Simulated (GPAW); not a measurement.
An input for GPAW 26.7.0 (CdSe (P6_3mc)):

```python
import json
import numpy as np
from gpaw.mpi import world
from gpaw import GPAW

calc = GPAW('gs.gpw').fixed_density(kpts={'size': (6, 6, 4), 'gamma': True},
    nbands=142,
    convergence={'bands': 122},
    txt='nscf.txt')
calc.write('full.gpw', mode='all')
res = {}
kpts = calc.get_ibz_k_points()
res['kpts'] = kpts
res['eigenvalues'] = [calc.get_eigenvalues(kpt=k) for k in range(len(kpts))]
res['n_electrons'] = calc.get_number_of_electrons()

if world.rank == 0:
    with open('result.json', 'w') as f:
        json.dump(res, f, default=lambda x: x.tolist())
```

The database entry behind the starting cell differs from later determinations by our own check (inner coordinate of an old entry), so it need not match the best structure at ambient conditions.

```sh
mpirun -n 8 gpaw python run.py
```

The stored states that it reads are on a 6×6×4 mesh. It takes space group P6_3mc (No. 186, hexagonal). The conventional cell has a = 4.300 Å, b = 4.300 Å, c = 7.020 Å, α = 90.00°, β = 90.00°, γ = 120.00°. Nearest to Cd lie 4 Se at 2.61 to 2.70 Å. Nearest to Se lie 4 Cd at 2.61 to 2.70 Å. Farther neighbours and most contacts between anions are not listed.

Question: Estimate wall time and host memory on 8 MPI ranks of Intel Xeon 6975P-C (Granite Rapids), shared host.

It took 39 s; on shared hardware allow 19 s to 77 s. Peak host memory was 1.8 GiB.

[Paths, hosts, dates, memory and timing lines, banners, echoed tables and standing remarks are left out of the program output.]

[Logs are printed without paths, hosts, clocks, repeated set-up lines and the standing remarks that a program may print on its own settings, such as how far it seeks lower states.]

[Runs of the session that timed out or met a known fault of the program may be left out.]

[Hosts, paths, dates, database ids (printed as entryN), source tags and the programs' standing remarks are cut or masked in the printed files.]
